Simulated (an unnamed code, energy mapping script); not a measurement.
# EuCd2Sb2: J from the energies of magnetic orders, part 3 of 3

Aim: the exchange couplings of EuCd2Sb2 from the energies of a few collinear orders, and the ordering temperature that they give.

PBE with U = 6 eV on Eu f, ortho-atomic projectors; plane waves, U on orthogonalised atomic orbitals unless named otherwise, collinear spin, no spin–orbit coupling.

So far. Step 7 (Run 3 (parallel; cell B, 15 atoms)): The run ends ferromagnetic. For each magnetic atom its energy differs from the parallel run of the first cell by -0.76 meV, an error that one common reference would have brought in. Step 8 (Run 4 (uncompensated ++−; cell B, 15 atoms)): The run ends ferrimagnetic, 0.11 meV a magnetic atom below the parallel order of its cell (energies taken at zero occupation width, not the printed F).

### 9. Run 5 (parallel; cell C, 20 atoms)

A new cell needs its own zero of energy.

Contents of input.yaml:

```yaml
crystal:
  lattice:
    - [7.115882377, -4.108356606, 0.0]
    - [-4.743921585, 0.0, -7.70451817]
    - [4.743921586, 8.216713212, 0.0]
  atoms:
    - { symbol: Eu, position: [0.0, 0.0, 0.0], spin: 7.0 }
    - { symbol: Eu, position: [0.5, 0.0, 0.25], spin: 7.0 }
    - { symbol: Eu, position: [0.0, 0.0, 0.5], spin: 7.0 }
    - { symbol: Eu, position: [0.5, 0.0, 0.75], spin: 7.0 }
    - { symbol: Cd, position: [0.984014572, 0.63469581, 0.158673952] }
    - { symbol: Cd, position: [0.484014572, 0.63469581, 0.408673952] }
    - { symbol: Cd, position: [0.984014572, 0.63469581, 0.658673952] }
    - { symbol: Cd, position: [0.484014572, 0.63469581, 0.908673952] }
    - { symbol: Cd, position: [0.515985428, 0.36530419, 0.091326048] }
    - { symbol: Cd, position: [0.015985428, 0.36530419, 0.341326048] }
    - { symbol: Cd, position: [0.515985428, 0.36530419, 0.591326048] }
    - { symbol: Cd, position: [0.015985428, 0.36530419, 0.841326048] }
    - { symbol: Sb, position: [0.789460622, 0.24558791, 0.061396978] }
    - { symbol: Sb, position: [0.289460622, 0.24558791, 0.311396978] }
    - { symbol: Sb, position: [0.789460622, 0.24558791, 0.561396978] }
    - { symbol: Sb, position: [0.289460622, 0.24558791, 0.811396978] }
    - { symbol: Sb, position: [0.710539378, 0.75441209, 0.188603022] }
    - { symbol: Sb, position: [0.210539378, 0.75441209, 0.438603022] }
    - { symbol: Sb, position: [0.710539378, 0.75441209, 0.688603022] }
    - { symbol: Sb, position: [0.210539378, 0.75441209, 0.938603022] }
magnetization:
  spin_polarized: true
kpoints:
  mp_grid: { grid: [4, 4, 4] }
hamiltonian:
  xc: pbe
  hubbard:
    sites:
      - { species: Eu, l: f, u_eff: 6.0 }
      - { site: 0, l: f, u_eff: 6.0, starting_ns: [{ spin: up, occupation_matrix: eu1_major }, { spin: down, occupation_matrix: eu1_minor }] }
      - { site: 1, l: f, u_eff: 6.0, starting_ns: [{ spin: up, occupation_matrix: eu1_major }, { spin: down, occupation_matrix: eu1_minor }] }
      - { site: 2, l: f, u_eff: 6.0, starting_ns: [{ spin: up, occupation_matrix: eu1_major }, { spin: down, occupation_matrix: eu1_minor }] }
      - { site: 3, l: f, u_eff: 6.0, starting_ns: [{ spin: up, occupation_matrix: eu1_major }, { spin: down, occupation_matrix: eu1_minor }] }
    projectors: ortho-atomic
    occupation_matrices:
      eu1_major:
        matrix:
          - [0.996, 0.0, 0.0, 0.0, 0.0, 0.0, 0.001]
          - [0.0, 0.995, 0.0, 0.0, -0.001, 0.0, 0.0]
          - [0.0, 0.0, 0.995, -0.001, 0.0, 0.0, 0.0]
          - [0.0, 0.0, -0.001, 0.994, 0.0, 0.0, 0.0]
          - [0.0, -0.001, 0.0, 0.0, 0.994, 0.0, 0.0]
          - [0.0, 0.0, 0.0, 0.0, 0.0, 0.996, 0.0]
          - [0.001, 0.0, 0.0, 0.0, 0.0, 0.0, 0.995]
      eu1_minor:
        matrix:
          - [0.001, 0.0, 0.0, 0.0, 0.0, 0.0, 0.0]
          - [0.0, 0.001, 0.0, 0.0, 0.0, 0.0, 0.0]
          - [0.0, 0.0, 0.001, 0.0, 0.0, 0.0, 0.0]
          - [0.0, 0.0, 0.0, 0.002, 0.0, 0.0, 0.0]
          - [0.0, 0.0, 0.0, 0.0, 0.002, 0.0, 0.0]
          - [0.0, 0.0, 0.0, 0.0, 0.0, 0.001, 0.0]
          - [0.0, 0.0, 0.0, 0.0, 0.0, 0.0, 0.001]
scf:
  occupations: { method: fermi_dirac, width: 0.1 }
output:
  eigenvalues: true
```

Run with:

```
> dft run input.yaml --threads 4 --pin off --max-ram 8192MiB --backend cpu --events-out ev --progress --plain --runs-dir out
```

Numbers of over 12 decimals in the logs are rounded to 6 here.

The log of the run:

```text
[...]
Crystal: 20 atoms, lattice volume = 600.636 Å³
Basis set: ecut = 420 eV, 11705 PW (Γ)
Bands: 226, of which v1, the nominal top of the filled ones, is band 174 counted from 1 (173 counted from 0)
Symmetry: 8 space group operations
[...]
k-points: 36 of 64
[...]
Starting moments: Σ|m| = 28 μB on 4 of 20 sites
[...]
k-point 1 ↑: bands = [... 170 lower, 8.2678, 8.2692, 8.2731, 8.2887, 8.2977, 8.3319, 8.3823, 8.3991, ... 48 higher]
  k-point 2 ↑: bands = [... 170 lower, 8.2642, 8.2642, 8.2747, 8.2747, 8.3280, 8.3280, 8.5190, 8.5190, ... 48 higher]
  k-point 35 ↓: bands = [... 170 lower, 13.0708, 13.0708, 13.4357, 13.4357, 13.6380, 13.6380, 13.8417, 13.8417, ... 48 higher]
Occupation matrices written to <dir>
[key lines of the parts left out:]
SCF converged after 18 iterations
Magnetization: 27.9694 μB (187.9847 up, 160.0153 down)
Free energy (F): -152986.753805 eV
Fermi energy:    10.467113 eV
```

The job ended after 7.7 min (4 threads of Arm Neoverse V2, shared host; peak memory 6.9 GiB; 30 min of CPU time).

The run ends ferromagnetic. For each magnetic atom its energy differs from the parallel run of the first cell by -0.86 meV, an error that one common reference would have brought in.

### 10. Uncompensated +++− start in cell C (20 atoms)

This order reverses 3 of the 6 neighbours at 4.74 Å, counted for an average magnetic atom.

Edit input.yaml of step 9 so:

```diff
@@ -9,3 +9,3 @@
     - { symbol: Eu, position: [0.0, 0.0, 0.5], spin: 7.0 }
-    - { symbol: Eu, position: [0.5, 0.0, 0.75], spin: 7.0 }
+    - { symbol: Eu, position: [0.5, 0.0, 0.75], spin: -7.0 }
     - { symbol: Cd, position: [0.984014572, 0.63469581, 0.158673952] }
@@ -38,3 +38,3 @@
       - { site: 2, l: f, u_eff: 6.0, starting_ns: [{ spin: up, occupation_matrix: eu1_major }, { spin: down, occupation_matrix: eu1_minor }] }
-      - { site: 3, l: f, u_eff: 6.0, starting_ns: [{ spin: up, occupation_matrix: eu1_major }, { spin: down, occupation_matrix: eu1_minor }] }
+      - { site: 3, l: f, u_eff: 6.0, starting_ns: [{ spin: up, occupation_matrix: eu1_minor }, { spin: down, occupation_matrix: eu1_major }] }
     projectors: ortho-atomic
```

The log of the run:

```text
[...]
Crystal: 20 atoms, lattice volume = 600.636 Å³
Basis set: ecut = 420 eV, 11705 PW (Γ)
Bands: 226, of which v1, the nominal top of the filled ones, is band 174 counted from 1 (173 counted from 0)
Symmetry: 2 space group operations
[...]
k-points: 36 of 64
[...]
Starting moments: Σ|m| = 28 μB on 4 of 20 sites
[...]
k-point 1 ↑: bands = [... 170 lower, 8.3842, 8.5958, 8.7650, 8.8827, 8.8947, 8.9184, 9.3759, 9.4197, ... 48 higher]
  k-point 2 ↑: bands = [... 170 lower, 8.5364, 8.5840, 8.6491, 8.6606, 8.7185, 8.9333, 9.0081, 9.3760, ... 48 higher]
  k-point 35 ↓: bands = [... 170 lower, 11.9327, 11.9489, 12.0923, 12.1660, 12.2967, 12.4826, 12.6100, 12.9477, ... 48 higher]
Occupation matrices written to <dir>
[key lines of the parts left out:]
SCF converged after 16 iterations
Magnetization: 13.9839 μB (180.9919 up, 167.0081 down)
Free energy (F): -152986.752352 eV
Fermi energy:    10.465436 eV
```

Elapsed: 8.3 min, on 4 threads; peak memory 6.9 GiB.

The run ends ferrimagnetic, 0.32 meV a magnetic atom above the parallel order of its cell (energies taken at zero occupation width, not the printed F).

### 11. Mapping onto a Heisenberg model

Each energy difference is a sum of couplings weighted by the pairs that the order reverses. A few near shells are fitted to the differences by least squares. Energies are those extrapolated to zero occupation width, not the free energies F.

Energies from the parallel order of the same cell:

```csv
order,atoms,energy (meV a magnetic atom),moments (μB),moments kept as typed,opposed neighbours at 4.74 Å
parallel in cell A,10,0.00,6.95,yes,0
compensated +− in cell A,10,0.61,6.96,yes,4
parallel in cell B,15,0.00,6.95,yes,0
uncompensated ++− in cell B,15,-0.11,6.96,yes,2.67
parallel in cell C,20,0.00,6.95,yes,0
uncompensated +++− in cell C,20,0.32,6.96,yes,3
```

Couplings from the energies, with E = −Σ J e·e over ordered pairs:

```csv
pair,distance (Å),neighbours,J (meV)
Eu–Eu,4.74,6,0.0485
```

Adding the shell at 7.70 Å gives 0.064 and -0.035 meV.

Limits of this fit: it misses the energies by up to 0.37 meV, so no temperature is drawn; it ranks the two lowest orders otherwise than their energies do.

### 12. Summary of results

```
lowest order tried                    : uncompensated ++− in cell B
largest fitted value, Eu–Eu at 4.74 Å : 0.0485 meV
```

**Reading.** Of the orders tried, EuCd2Sb2 prefers the order “uncompensated ++− in cell B” under PBE+U (6 eV), with 2.67 of 6 neighbours at 4.74 Å opposed. The margin is only 0.11 meV a magnetic atom, within reach of the numerical errors of such runs. The next opposed order lies only 0.42 meV higher, so the two are not resolved. How the layers stack magnetically is not fixed by these couplings. The one fitted coupling is the Eu–Eu pair at 4.74 Å, ferromagnetic at 0.049 meV. The orders also reverse pairs at 7.70, 8.22 and 9.05 Å, which are not fitted, so the fitted values hold their part too. With 3 differences for 1 couplings the fit misses by 0.37 meV at most, which is not small: farther shells, terms beyond the Heisenberg form or the mesh can cause that. In the fitted orders moments change by up to 0.1 % against the parallel run of the same cell, so their size stays put. Every order is gapless on its mesh at this level. In a metal exchange reaches farther, and a short model of fixed moments is less apt.

[Logs and program files are shortened in this print: banners, set-up blocks, solver, clock and traceback lines can be left out without a mark of their own.]

[Logs are printed without paths, hosts, clocks, repeated set-up lines and the standing remarks that a program may print on its own settings, such as how far it seeks lower states.]

[Hosts, paths, dates, database ids (printed as entryN), source tags and the programs' standing remarks are cut or masked in the printed files.]

[Where a cell is said to come from a database of computed structures, the database is the Materials Project.]
